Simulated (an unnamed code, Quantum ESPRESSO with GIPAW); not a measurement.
# Working through the 1H shielding tensor of NH4F

A GIPAW calculation (PBEsol, plane-wave PAW, Quantum ESPRESSO with GIPAW in a patched development version; no macroscopic shape term) gives this shielding tensor, in ppm and Cartesian axes, for one H site of NH4F (atom 5; bound to N, H bond to F at 1.65 Å; site symmetry m):

```
      5.802        0.000        0.000
      0.000       33.447       -9.395
      0.000       -9.403        9.400
```

The cell is the P6_3mc form of a database entry, atoms relaxed, static and at 0 K.

Reference lines, from the same functional and files: 1H: δ = (29.71 − σ) / 1.204, zero at TMS, fitted to 11 measured values, from Ca(BH4)2, Ca(OH)2, CsH2PO4, LiBH4, LiH, MgH2, NaH, NaOH and NH4H2PO4, with a scatter of 0.61 ppm r.m.s., with σ taken with the shape term of a sphere (5.0 ppm here). Kinds of site that fitted badly were split off after the misses were seen, so the scatter is that of the points kept.

**Task.** Find the isotropic shielding, the principal values, span and skew, and the reduced anisotropy and asymmetry, and turn them into shifts.

1. The isotropic value is a third of the trace: (5.802 + 33.447 + 9.400) / 3 = 16.22 ppm.

2. Line positions depend to first order on the symmetric part alone, (σ + σᵀ)/2, which here differs from the tensor by rounding at most. Less the isotropic value it is

```
    -10.414        0.000        0.000
      0.000       17.231       -9.399
      0.000       -9.399       -6.816
```

3. For this traceless matrix D, let p = tr(D²)/6 = 104.7 and q = det(D)/2 = 1072. With φ = arccos(q / p^(3/2)) / 3 = 0.58°, the eigenvalues are 2√p cos(φ + 120°·m): 20.47, -10.05 and -10.41. So σ11 = 5.80, σ22 = 6.16 and σ33 = 36.68 ppm.

4. Span Ω = σ33 − σ11 = 30.88 ppm. Skew κ = 3(σ_iso − σ22)/Ω = 0.98.

5. In the Haeberlen order, zz is the value farthest from σ_iso (36.68), yy the nearest (6.16). The reduced anisotropy is σ_zz − σ_iso = 20.47 ppm and η = (σ_yy − σ_xx)/(σ_zz − σ_iso) = 0.02.

6. On the shift scale δ = (29.71 − σ − 4.97) / 1.204: δ_iso = 7.08 ppm, δ11 = 15.73, δ22 = 15.43, δ33 = -9.92 ppm. From the shielding alone, a static powder pattern of a rigid site has its edges at δ11 and δ33 and its peak at δ22; dipolar couplings among these abundant spins would blur it. The line's scatter, 0.61 ppm, is the least error to expect on δ_iso. The slope was fitted to isotropic values, so its use on principal values is an assumption. The sphere's term is a rough estimate taken as isotropic; its anisotropy can move the principal values by a few ppm, most in hexagonal and trigonal cells, where this build's susceptibility is unreliable.

Wall times in the study that this comes from, which may hold more runs than are used here (PBEsol, H4NF, 12 atoms, k-mesh 4×4×2, cutoff 55 Ry), all on 4 MPI ranks of Arm Neoverse V2, shared host:

| program | run | wall time |
| --- | --- | --- |
| Quantum ESPRESSO | SCF | 6.9 s |
| Quantum ESPRESSO's gipaw.x | NMR shieldings | 47 s |

Each time is that of one step. Some steps read the files of earlier runs, which need not all be listed here.

[Banner, clock, file and message-heading lines were taken out of the pw.x and gipaw.x logs.]

[Logs are printed without paths, hosts, clocks, repeated set-up lines and the standing remarks that a program may print on its own settings, such as how far it seeks lower states.]

[Hosts, paths, dates, database ids (printed as entryN), source tags and the programs' standing remarks are cut or masked in the printed files.]

[This study's Quantum ESPRESSO runs used a patched development version (8.0dev).]
